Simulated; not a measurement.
## Magnetic state of GdCu from several starts

Does GdCu prefer parallel or opposed moments?

Program: an electronic-structure code. Level of theory: PBE with U = 4.8 eV on Gd f; plane-wave spin-polarised DFT, collinear, default PAW files, self-consistent single point. Results are calculated unless marked as measured.

In doubt: couplings from runs with rigid moments are approximate, which bears on exchange couplings and what follows from them.

### Step 1. The starting structure

The structure is cubic, space group Pm-3m (No. 221). The conventional cell has a = 3.502 Å, b = 3.502 Å, c = 3.502 Å, α = 90.00°, β = 90.00°, γ = 90.00°. Gd has 8 Cu at 3.03 Å nearest. Nearest to Cu lie 8 Gd at 3.03 Å. Farther neighbours are not listed.

As a file:

```cif
data_structure
_symmetry_space_group_name_H-M 'P 1'
_symmetry_Int_Tables_number 1
_cell_length_a 3.5020
_cell_length_b 3.5020
_cell_length_c 3.5020
_cell_angle_alpha 90.000
_cell_angle_beta 90.000
_cell_angle_gamma 90.000
_cell_volume 42.95
loop_
_atom_site_label
_atom_site_type_symbol
_atom_site_fract_x
_atom_site_fract_y
_atom_site_fract_z
_atom_site_occupancy
Gd1 Gd 0.50000 0.50000 0.50000 1
Cu2 Cu 0.00000 0.00000 0.00000 1
```

### Step 2. Order 1, typed as ferro +

The first start has every moment pointing the same way.

input.yaml

```yaml
crystal:
  lattice:
    - [3.502, 0.0, 0.0]
    - [0.0, 3.502, 0.0]
    - [0.0, 0.0, 3.502]
  atoms:
    - { symbol: Gd, position: [0.5, 0.5, 0.5], spin: 7.0 }
    - { symbol: Cu, position: [0.0, 0.0, 0.0] }
magnetization:
  spin_polarized: true
kpoints:
  mp_grid: { grid: [12, 12, 12] }
hamiltonian:
  xc: pbe
  hubbard: { sites: [{ species: Gd, l: f, u_eff: 4.8 }] }
scf:
  occupations: { method: fermi_dirac, width: 0.15 }
  lower_state_search: "off"
checkpoint:
  write: ground.run
  compress: false
  write_wavefunctions: false
  write_every: 100000
```

On the command line:

```sh
$ dft run input.yaml --threads 2 --pin off --max-ram 5120MiB --backend cpu --events-out ev --progress --plain --runs-dir out
```

Numbers of over 12 decimals in the logs are rounded to 6 here.

The program printed:

```text
Gd: projections on atomic orbitals take those of the free atom [Kr 4d10] 4f7 5s2 5p6 5d1 6s2, of charge +0.00 (hamiltonian.pseudopotentials.projection_atoms); the dataset's partial waves leave at most 2.5e-4 of an orbital's norm unspanned inside its sphere
Cu: projections on atomic orbitals take those of the free atom [Ne] 3s2 3p6 3d10 4s1, of charge +0.00 (hamiltonian.pseudopotentials.projection_atoms); the dataset's partial waves leave at most 2.0e-6 of an orbital's norm unspanned inside its sphere
Engine: dft, aarch64-unknown-linux-gnu
Pseudopotentials: kind: paw
Pseudopotential: Gd, paw, valence charge 18, recommended cutoff 420 eV (normal), Gd.paw
Pseudopotential: Cu, paw, valence charge 19, recommended cutoff 420 eV (normal), Cu.paw
Functional definition: PBE
  parameter kappa = 0.804
  parameter beta = 0.066725
  exchange = pbe_x(kappa = kappa, mu = beta*pi^2/3)
  correlation = pbe_c(beta = beta)
Crystal: 2 atoms, lattice volume = 42.949 Å³
Basis set: ecut = 420 eV, 847 PW (Γ)
Bands: 27, of which v1, the nominal top of the filled ones, is band 19 counted from 1 (18 counted from 0)
Symmetry: 48 space group operations
Space group: Pm-3m (ITA 221), of the structure as read, at distance tolerance 3.5e-5 Å
Magnetic group: BNS 221.92 (UNI 1594), of the structure as read, at distance tolerance 3.5e-5 Å
k-points: 84 of 1728
Non-local potential: Gd, projectors of the file, l = 0: 3, l = 1: 2, l = 2: 2, l = 3: 3
Non-local potential: Cu, projectors of the file, l = 0: 3, l = 1: 2, l = 2: 3, l = 3: 1
PAW form: soft (Blöchl's): semilocal exchange-correlation on the pseudo side does not see the compensation charge
PAW one-centre angular grid: Gd, 590 points (default); XC on 64 Gauss nodes
PAW one-centre angular grid: Cu, 590 points (default); XC on 64 Gauss nodes
Initial density: superposition of atomic densities (chi_scale 0.1, normalization cell)
Starting moments: Σ|m| = 7 μB on 1 of 2 sites
Initial wavefunctions: pseudopotential atomic-orbital guess
Functional: x = pbe(κ = 0.804, μ = 0.219515), c = pbe(β = 0.066725)
SCF iter   1: F=—  HF=-15956.844233 eV  |F-HF|=—  |Δ(HF+E_count)|=         —  Δρ=2.86e-1 (↑2.47e-1 ↓2.86e-1)  dr2=2.00e1  dr2_m=2.18e1  M=7.831 μB ∫|m|=8.043 μB  β_m=1.00  ethr=3.10e-3  ⟨swp⟩=4.4  Hψ=15390  notcnv=0
preconditioner: auto → Kerker (q_TF=auto, 2.661 Å⁻¹)  [metal: Δε(μ)=0.013 eV  Ē_g=10.064 eV  σ=0.150 eV  W_gap=0.02  n_scr=18 (ndim 8)  ℏωp=29.4 eV  f_vac=0.000  D(μ)=2.23/eV (n_scr^D=18)]
spin=Collinear: Kerker preconditioning applied to the charge; magnetization (m = ρ↑ − ρ↓) channel mixes plain (no charge-response kernel on spin).
SCF iter   2: F=—  HF=-15952.004028 eV  |F-HF|=—  |Δ(HF+E_count)|=    4.84e0  Δρ=5.42e-2 (↑5.42e-2 ↓5.17e-2)  dr2=2.49e0  dr2_m=1.74e-1  M=7.581 μB ∫|m|=7.589 μB  β_m=0.30  ethr=3.10e-3  ⟨swp⟩=3.2  Hψ=12820  notcnv=0
SCF iter   3: F=—  HF=-15954.754203 eV  |F-HF|=—  |Δ(HF+E_count)|=    2.75e0  Δρ=2.77e-2 (↑1.12e-2 ↓2.77e-2)  dr2=4.65e-1  dr2_m=7.22e-2  M=7.527 μB ∫|m|=7.557 μB  β_m=0.30  ethr=3.10e-3  ⟨swp⟩=2.6  Hψ=10462  notcnv=0
SCF iter   4: F=—  HF=-15956.340311 eV  |F-HF|=—  |Δ(HF+E_count)|=    1.59e0  Δρ=1.97e-2 (↑1.21e-2 ↓1.97e-2)  dr2=2.06e-1  dr2_m=4.88e-2  M=7.509 μB ∫|m|=7.536 μB  β_m=0.30  ethr=1.26e-3  ⟨swp⟩=2.3  Hψ=9172  notcnv=0
SCF iter   5: F=—  HF=-15957.091141 eV  |F-HF|=—  |Δ(HF+E_count)|=   7.51e-1  Δρ=2.23e-2 (↑2.23e-2 ↓1.34e-2)  dr2=2.73e-1  dr2_m=4.22e-2  M=7.509 μB ∫|m|=7.517 μB  β_m=0.30  ethr=5.56e-4  ⟨swp⟩=2.4  Hψ=8702  notcnv=0
Mixer restart at iter 5: flushing history
spin-set hold released at iteration 5 (site moments contracting): the magnetisation degrees of freedom join the quasi-Newton model from the next iteration; the mixer history was flushed
SCF iter   6: F=—  HF=-15957.414371 eV  |F-HF|=—  |Δ(HF+E_count)|=   3.23e-1  Δρ=1.01e-2 (↑1.01e-2 ↓4.20e-3)  dr2=1.65e-2  dr2_m=1.87e-2  M=7.490 μB ∫|m|=7.500 μB  β_m=0.60  ethr=5.56e-4  ⟨swp⟩=2.0  Hψ=8185  notcnv=0
SCF iter   7: F=—  HF=-15957.969882 eV  |F-HF|=—  |Δ(HF+E_count)|=   5.56e-1  Δρ=3.23e-2 (↑3.23e-2 ↓3.02e-2)  dr2=1.05e0  dr2_m=7.06e-4  M=7.451 μB ∫|m|=7.454 μB  β_m=0.60  ethr=4.46e-5  ⟨swp⟩=3.9  Hψ=11643  notcnv=0
SCF iter   8: F=—  HF=-15957.736970 eV  |F-HF|=—  |Δ(HF+E_count)|=   2.33e-1  Δρ=1.17e-3 (↑8.39e-4 ↓1.17e-3)  dr2=5.80e-4  dr2_m=2.67e-4  M=7.438 μB ∫|m|=7.445 μB  β_m=0.77  ethr=4.46e-5  ⟨swp⟩=3.0  Hψ=11081  notcnv=0
SCF iter   9: F=—  HF=-15957.737480 eV  |F-HF|=—  |Δ(HF+E_count)|=   5.10e-4  Δρ=1.01e-3 (↑7.52e-4 ↓1.01e-3)  dr2=6.86e-4  dr2_m=2.13e-5  M=7.431 μB ∫|m|=7.438 μB  β_m=0.89  ethr=1.57e-6  ⟨swp⟩=2.2  Hψ=7945  notcnv=0
SCF iter  10: F=—  HF=-15957.737723 eV  |F-HF|=—  |Δ(HF+E_count)|=   2.43e-4  Δρ=9.33e-4 (↑8.79e-4 ↓9.33e-4)  dr2=8.19e-4  dr2_m=1.15e-5  M=7.425 μB ∫|m|=7.432 μB  β_m=0.78  ethr=1.57e-6  ⟨swp⟩=2.0  Hψ=6981  notcnv=0
SCF iter  11: F=—  HF=-15957.737531 eV  |F-HF|=—  |Δ(HF+E_count)|=   1.92e-4  Δρ=1.05e-4 (↑7.71e-5 ↓1.05e-4)  dr2=9.77e-6  dr2_m=6.62e-7  M=7.423 μB ∫|m|=7.430 μB  β_m=0.69  ethr=1.57e-6  ⟨swp⟩=2.1  Hψ=6273  notcnv=0
SCF iter  12: F=—  HF=-15957.737529 eV  |F-HF|=—  |Δ(HF+E_count)|=   1.91e-6  Δρ=1.30e-4 (↑1.30e-4 ↓8.70e-5)  dr2=1.79e-5  dr2_m=3.25e-7  M=7.423 μB ∫|m|=7.430 μB  β_m=0.84  ethr=2.64e-8  ⟨swp⟩=2.0  Hψ=7632  notcnv=0
SCF iter  13: F=—  HF=-15957.737529 eV  |F-HF|=—  |Δ(HF+E_count)|=   4.28e-7  Δρ=2.27e-5 (↑1.55e-5 ↓2.27e-5)  dr2=5.82e-7  dr2_m=1.17e-8  M=7.423 μB ∫|m|=7.429 μB  β_m=0.90  ethr=2.64e-8  ⟨swp⟩=2.0  Hψ=5691  notcnv=0
SCF iter  14: F=—  HF=-15957.737529 eV  |F-HF|=—  |Δ(HF+E_count)|=   8.71e-9  Δρ=1.15e-5 (↑9.81e-6 ↓1.15e-5)  dr2=1.53e-7  dr2_m=7.29e-10  M=7.422 μB ∫|m|=7.429 μB  β_m=0.95  ethr=1.57e-9  ⟨swp⟩=2.5  Hψ=6894  notcnv=0
SCF iter  15: F=-15957.737529 eV  HF=-15957.737529 eV  |F-HF|=3.33e-9  |Δ(HF+E_count)|=   2.02e-8  Δρ=1.57e-6 (↑1.57e-6 ↓1.47e-6)  dr2=2.86e-9  dr2_m=1.16e-10  M=7.422 μB ∫|m|=7.429 μB  ethr=2.70e-10  ⟨swp⟩=2.6  Hψ=8414  notcnv=0
SCF 1 converged in 15 iterations: F = -15957.737529 eV  dr2 = 2.86e-9
  greatest PAW one-centre occupation: 1.000 electrons in one spin orbital (limit 2), on the Cu atom at site 1 (counted from 0), in its partial waves of l = 0
SCF converged after 15 iterations
Magnetization: 7.4225 μB (22.2112 up, 14.7888 down)
Absolute magnetization: 7.4405 μB (∫|ρ↑−ρ↓|, with the PAW one-centre terms)
Spin contamination: 0.0234 ħ² per cell (⟨S²⟩ above its minimum at these occupations)
Per-site moments (μB) at R_I (Å): [(7.163447, 1.251039), (0.026154, 1.251039)]
Free energy (F): -15957.737529 eV
Harris-Foulkes:  -15957.737529 eV  (|F-HF|=3.33e-9)
Internal energy: -15957.611291 eV  (E = F + TS)
E sigma→0 (E₀):  -15957.674410 eV
Entropy (-TS):   -0.126237 eV (-63.119 meV/atom)
Fermi energy:    14.165163 eV
--- Per-component energies (eV) ---
  E_band       = -430.023965
  E_kinetic    = 705.135709
  E_local      = -6687.873608  (includes V_loc(G=0)·N_el)
  E_nonlocal   = 672.642779
  E_hartree    = 2908.547935
  E_xc         = -323.726192
  E_vxc        = -369.563612  (∫ρ·V_xc dr)
  E_hubbard    = 0.061975  (on-site DFT+U / exact-exchange correction)
  E_vhub       = -16.720700  (the Hubbard potential's part of the band-sum identity)
  E_paw        = -8108.903997  (= ΣΔE_a)
  E_vpaw       = -550.745656  (= ΣTr[D̂ρ^β])
  E_aug_tail   = 0.000307  (compensation charges beyond the density's cutoff)
  E_ewald      = -5123.496199
  E_smearing   = -0.126237  (= −TS)
  E_closure    = 0.000000  (closes the sum)
  Σ components = -15957.737529   (vs F -15957.737529, Δ=0.00e0)
Occupation matrices written to <dir>
```

It took 7.2 s on 2 threads of Arm Neoverse V2, shared host; peak memory 0.45 GiB.

Reading the cycles: dr2 is the Hartree energy of the density residual (eV), the measure of convergence; HF is the Harris–Foulkes estimate of the energy, which meets the free energy F at convergence.

Site moment by atom:

```csv
atom,site moment (μB)
Gd1,7.16
Cu2,0.03
```

The run ends ferromagnetic, with moments up to 7.16 μB.

### Step 3. Order 2, typed as antiferro q=(0,1/2,1/2) +−

Wavevectors q are in fractions of the reciprocal vectors of the first cell as typed.

Now an order with opposed moments, at the same cutoff and smearing.

This order needs a doubled cell of 4 atoms.

input.yaml, the sections that differ from step 2:

```yaml
crystal:
  lattice:
    - [3.502, 0.0, 0.0]
    - [0.0, 7.004, 0.0]
    - [0.0, 3.502, 3.502]
  atoms:
    - { symbol: Gd, position: [0.5, 0.0, 0.5], spin: 7.0 }
    - { symbol: Gd, position: [0.5, 0.5, 0.5], spin: -7.0 }
    - { symbol: Cu, position: [0.0, 0.0, 0.0] }
    - { symbol: Cu, position: [0.0, 0.5, 0.0] }
kpoints:
  mp_grid: { grid: [12, 6, 12] }
# magnetization, hamiltonian, scf, checkpoint: as in step 2
```

The program printed:

```text
[...]
band count auto-derived: 54, from the close of a first SCF at 53 (N_el = 74.0; filled up to band 37; 53 by the electrons, moments and atoms)
[...]
Crystal: 4 atoms, lattice volume = 85.897 Å³
Basis set: ecut = 420 eV, 1687 PW (Γ)
Bands: 53, of which v1, the nominal top of the filled ones, is band 37 counted from 1 (36 counted from 0)
Symmetry: 16 space group operations
[...]
k-points: 112 of 864
[...]
Starting moments: Σ|m| = 14 μB on 2 of 4 sites
Starting magnetic order: antiferromagnet; a translation exchanges its spin sublattices: spin-degenerate at every k-point
[...]
SCF iter   1: F=—  HF=-31913.918851 eV  |F-HF|=—  |Δ(HF+E_count)|=         —  Δρ=2.67e-1 (↑2.67e-1 ↓2.67e-1)  dr2=4.01e1  dr2_m=4.35e1  M=0.000 μB ∫|m|=15.561 μB  β_m=1.00  ethr=3.10e-3  ⟨swp⟩=5.5  Hψ=18846  notcnv=0
[...]
SCF iter  18: F=-31915.488128 eV  HF=-31915.488128 eV  |F-HF|=1.80e-9  |Δ(HF+E_count)|=   4.85e-8  Δρ=2.38e-6 (↑2.38e-6 ↓2.38e-6)  dr2=1.12e-8  dr2_m=1.73e-10  M=0.000 μB ∫|m|=14.880 μB  ethr=7.14e-11  ⟨swp⟩=4.2  Hψ=16513  notcnv=0
SCF 1, on 53 bands, converged in 18 iterations: F = -31915.488128 eV; the run's SCF on all bands comes behind
[...]
The result of the SCF on 53 bands, without forces or a stress, told ahead of the SCF on all bands, whose result is the run's:
SCF converged after 18 iterations
Magnetization: 0.0000 μB (37.0000 up, 37.0000 down)
Absolute magnetization: 14.8941 μB (∫|ρ↑−ρ↓|, with the PAW one-centre terms)
[...]
Per-site moments (μB) at R_I (Å): [(7.166256, 1.251039), (-7.166256, 1.251039), (4.482614165128195e-16, 1.251039), (-4.482614165128195e-16, 1.251039)]
Free energy (F): -31915.488128 eV
[...]
Internal energy: -31915.272749 eV  (E = F + TS)
E sigma→0 (E₀):  -31915.380438 eV
Entropy (-TS):   -0.215379 eV (-53.845 meV/atom)
Fermi energy:    14.198050 eV
[...]
--- Band table (eV; the first three rows and the last of 224) ---
  k-point 0 ↑: bands = [... 33 lower, 11.6527, 12.1071, 14.3852, 14.5798, 15.1745, 15.1745, 15.3634, 16.6331, ... 12 higher]
  k-point 1 ↑: bands = [... 33 lower, 11.6178, 12.0770, 14.1894, 14.5988, 14.7424, 15.2321, 15.7508, 16.6123, ... 12 higher]
  k-point 2 ↑: bands = [... 33 lower, 11.5014, 12.0380, 13.5100, 14.5728, 14.5921, 15.3718, 15.8168, 16.5917, ... 12 higher]
  k-point 111 ↓: bands = [... 33 lower, 12.0135, 12.0569, 13.0348, 13.2652, 13.8033, 14.4659, 15.9043, 16.4381, ... 12 higher]
Bands: 54, of which v1, the nominal top of the filled ones, is band 37 counted from 1 (36 counted from 0)
[...]
Starting moments: Σ|m| = 14 μB on 2 of 4 sites; this step starts from the density that it was given
iter 1 solved again at ethr=1.20e-8 eV; its pass at ethr=3.10e-3 eV (dr2=8.92e-6 eV) is discarded
[...]
SCF iter   2: F=-31915.488128 eV  HF=-31915.488128 eV  |F-HF|=2.09e-9  |Δ(HF+E_count)|=   4.05e-8  Δρ=1.28e-6 (↑1.28e-6 ↓1.28e-6)  dr2=4.02e-9  dr2_m=1.05e-10  M=0.000 μB ∫|m|=14.880 μB  ethr=1.72e-11  ⟨swp⟩=6.7  Hψ=22406  notcnv=0
SCF 2 converged in 2 iterations: F = -31915.488128 eV  dr2 = 4.02e-9
SCF converged after 20 iterations (18 of them on 53 bands)
Magnetization: 0.0000 μB (37.0000 up, 37.0000 down)
Absolute magnetization: 14.8941 μB (∫|ρ↑−ρ↓|, with the PAW one-centre terms)
[...]
Per-site moments (μB) at R_I (Å): [(7.166256, 1.251039), (-7.166256, 1.251039), (1.2975035631994112e-16, 1.251039), (-1.2975035631994112e-16, 1.251039)]
Free energy (F): -31915.488128 eV
[...]
Internal energy: -31915.272748 eV  (E = F + TS)
E sigma→0 (E₀):  -31915.380438 eV
Entropy (-TS):   -0.215379 eV (-53.845 meV/atom)
Fermi energy:    14.198050 eV
[...]
--- Band table (eV; the first three rows and the last of 224) ---
  k-point 0 ↑: bands = [... 33 lower, 11.6527, 12.1071, 14.3852, 14.5798, 15.1745, 15.1745, 15.3634, 16.6331, ... 13 higher]
  k-point 1 ↑: bands = [... 33 lower, 11.6178, 12.0771, 14.1894, 14.5988, 14.7424, 15.2321, 15.7508, 16.6123, ... 13 higher]
  k-point 2 ↑: bands = [... 33 lower, 11.5014, 12.0380, 13.5100, 14.5728, 14.5921, 15.3718, 15.8168, 16.5917, ... 13 higher]
  k-point 111 ↓: bands = [... 33 lower, 12.0135, 12.0569, 13.0348, 13.2652, 13.8033, 14.4659, 15.9043, 16.4381, ... 13 higher]
Occupation matrices written to <dir>
```

The job ended after 34 s (2 threads; peak memory 1 GiB).

Site moment by atom:

```csv
atom,site moment (μB)
Gd1,7.17
Gd2,-7.17
Cu3,0.00
Cu4,0.00
```

The run ends antiferromagnetic, with moments up to 7.17 μB, 3.27 meV an atom below the first run in free energy.

### Step 4. Run 3 (antiferro q=(0,0,1/2) +−)

A self-consistent run from these starting moments shows which magnetic state they lead to.

The cell is doubled to 4 atoms to hold this order.

This run holds the same structure in another cell (b 7.004 → 3.502 Å, c 4.953 → 7.004 Å, α 45.0 → 90.0°).

input.yaml, the sections that differ from step 3:

```yaml
crystal:
  lattice:
    - [3.502, 0.0, 0.0]
    - [0.0, 3.502, 0.0]
    - [0.0, 0.0, 7.004]
  atoms:
    - { symbol: Gd, position: [0.5, 0.5, 0.25], spin: 7.0 }
    - { symbol: Gd, position: [0.5, 0.5, 0.75], spin: -7.0 }
    - { symbol: Cu, position: [0.0, 0.0, 0.0] }
    - { symbol: Cu, position: [0.0, 0.0, 0.5] }
kpoints:
  mp_grid: { grid: [12, 12, 6] }
# magnetization, hamiltonian, scf, checkpoint: as in step 3
```

The program printed:

```text
[...]
Crystal: 4 atoms, lattice volume = 85.897 Å³
Basis set: ecut = 420 eV, 1667 PW (Γ)
Bands: 53, of which v1, the nominal top of the filled ones, is band 37 counted from 1 (36 counted from 0)
[... 1 set-up line as in the run before ...]
[...]
k-points: 112 of 864
[...]
Starting moments: Σ|m| = 14 μB on 2 of 4 sites
[...]
k-point 1 ↑: bands = [... 33 lower, 11.3765, 11.4526, 12.7642, 14.0988, 14.6270, 15.0744, 16.0162, 16.0162, ... 13 higher]
  k-point 2 ↑: bands = [... 33 lower, 11.3895, 11.4395, 13.6217, 14.1055, 14.6387, 15.0746, 16.2413, 16.2413, ... 13 higher]
  k-point 111 ↓: bands = [... 33 lower, 12.0894, 12.2591, 13.3568, 13.3568, 13.6367, 13.6367, 16.1488, 16.3253, ... 13 higher]
Occupation matrices written to <dir>
[key lines of the parts left out:]
SCF converged after 18 iterations (16 of them on 53 bands)
Magnetization: 0.0000 μB (37.0000 up, 37.0000 down)
Free energy (F): -31915.462587 eV
Fermi energy:    14.182274 eV
```

It took 32 s on 2 threads; peak memory 0.99 GiB.

Site moment by atom:

```csv
atom,site moment (μB)
Gd1,7.14
Gd2,-7.14
Cu3,0.00
Cu4,0.00
```

The run ends antiferromagnetic, with moments up to 7.14 μB, 3.12 meV an atom above the first run in free energy.

### Step 5. Start 4: antiferro q=(1/2,1/2,1/2) +−

The density is converged from the given moments; the state reached depends on that start.

The cell is doubled to 4 atoms to hold this order.

This run holds the same structure in another cell (a 3.502 → 7.004 Å, b 3.502 → 4.953 Å, c 7.004 → 4.953 Å, α 90.0 → 60.0°, β 90.0 → 45.0°, γ 90.0 → 45.0°).

input.yaml, the sections that differ from step 4:

```yaml
crystal:
  lattice:
    - [7.004, 0.0, 0.0]
    - [3.502, 3.502, 0.0]
    - [3.502, 0.0, 3.502]
  atoms:
    - { symbol: Gd, position: [0.75, 0.5, 0.5], spin: 7.0 }
    - { symbol: Gd, position: [0.25, 0.5, 0.5], spin: -7.0 }
    - { symbol: Cu, position: [0.0, 0.0, 0.0] }
    - { symbol: Cu, position: [0.5, 0.0, 0.0] }
kpoints:
  mp_grid: { grid: [6, 12, 12] }
# magnetization, hamiltonian, scf, checkpoint: as in step 4
```

The program printed:

```text
[...]
Crystal: 4 atoms, lattice volume = 85.897 Å³
Basis set: ecut = 420 eV, 1687 PW (Γ)
Bands: 53, of which v1, the nominal top of the filled ones, is band 37 counted from 1 (36 counted from 0)
[... 1 set-up line as in the run before ...]
[...]
k-points: 44 of 864
[...]
Starting moments: Σ|m| = 14 μB on 2 of 4 sites
[...]
k-point 1 ↑: bands = [... 33 lower, 11.6622, 12.3397, 12.5611, 12.5611, 14.5733, 14.6073, 15.6085, 16.6111, ... 13 higher]
  k-point 2 ↑: bands = [... 33 lower, 11.6602, 12.2312, 12.9337, 12.9337, 14.5538, 14.6038, 16.1881, 16.5207, ... 13 higher]
  k-point 43 ↓: bands = [... 33 lower, 11.2363, 11.2363, 14.4605, 14.4605, 14.8349, 14.8349, 15.5379, 16.0385, ... 13 higher]
Occupation matrices written to <dir>
[key lines of the parts left out:]
SCF converged after 17 iterations (15 of them on 53 bands)
Magnetization: 0.0000 μB (37.0000 up, 37.0000 down)
Free energy (F): -31915.434946 eV
Fermi energy:    14.214252 eV
```

It took 14 s on 2 threads; peak memory 0.64 GiB.

The run ends antiferromagnetic, with moments up to 7.10 μB, 10.0 meV an atom above the first run in free energy.

### Step 6. Ranking

Lowest of the starts tried; no proof of the ground state. Ranking, by row:

```csv
typed order,final state,order kept,energy over the lowest (meV an atom),energy (meV a magnetic atom),largest moment (μB),net moment (μB a cell),atoms
"antiferro q=(0,1/2,1/2) +-",antiferromagnetic,yes,0,0,7.166,0,4
ferro +,ferromagnetic,yes,3.268,6.535,7.163,7.423,2
"antiferro q=(0,0,1/2) +-",antiferromagnetic,yes,6.385,12.77,7.142,0,4
"antiferro q=(1/2,1/2,1/2) +-",antiferromagnetic,yes,13.29,26.59,7.096,0,4
```

### Step 7. Against a Heisenberg model

Couplings from a run on the lowest state (rigid moments), the nearest shells, then any above a tenth of the largest J:

```csv
pair,distance (Å),mean J (meV),range within the shell (meV)
Gd–Gd,3.50,0.907,3.3
Gd–Gd,4.95,-0.152,0.20
Gd–Gd,6.07,0.632,0
Gd–Gd,7.00,0.222,0.098
Gd–Gd,7.83,-0.00643,0.022
Gd–Gd,8.58,-0.113,0
Gd–Gd,9.91,-0.00196,0
Gd–Gd,10.51,-0.00797,0.15
```

With E = −Σ J e·e over ordered pairs, summed pair by pair out to 11.07 Å, the orders cost (meV a magnetic atom):

```csv
typed order,self-consistent,from the couplings
"antiferro q=(0,1/2,1/2) +-",0.0,0.0
ferro +,6.5,9.5
"antiferro q=(0,0,1/2) +-",12.8,12.8
"antiferro q=(1/2,1/2,1/2) +-",26.6,29.7
```

### Step 8. Outcome

```yaml
lowest_state_found: antiferromagnetic (typed antiferro q=(0,1/2,1/2) +−)
largest_site_moment_in_that_state: 7.17 μB
net_moment_a_cell_in_that_state: 0 μB
next_state: ferromagnetic, 6.54 meV a magnetic atom higher
```

In words: Of the runs that finished, the antiferromagnetic state from the start «antiferro q=(0,1/2,1/2) +−» lies lowest, with moments up to 7.17 μB, 6.5 meV a magnetic atom below the next, a ferromagnetic state. The moments on Gd change by no more than 1 % between the orders, so they keep their size. The couplings rank the orders as the self-consistent runs do; the largest miss is 3.11 meV, on an order at 26.6 meV. These are free energies at a smearing of 0.15 eV; extrapolated to zero width the step to the next state is 15.8 meV a magnetic atom.

To bear in mind: Only free energies at a smearing of 0.15 eV are compared; with states at the Fermi level the differences shift at zero width. Only 4 distinct collinear end states were compared; further patterns, canted and longer-period orders are not in the ranking. The cell is a database entry; whether it is the phase that this substance takes at low temperature was not checked, so the results belong to this structure alone. The program's own search for lower states was off in the run that this rests on. The 4f shell is half filled, so it carries no orbital moment to first order.

[Logs and program files are shortened in this print: banners, set-up blocks, solver, clock and traceback lines can be left out without a mark of their own.]

[Logs are printed without paths, hosts, clocks, repeated set-up lines and the standing remarks that a program may print on its own settings, such as how far it seeks lower states.]

[Hosts, paths, dates, database ids (printed as entryN), source tags and the programs' standing remarks are cut or masked in the printed files.]

[Where a cell is said to come from a database of computed structures, the database is the Materials Project.]
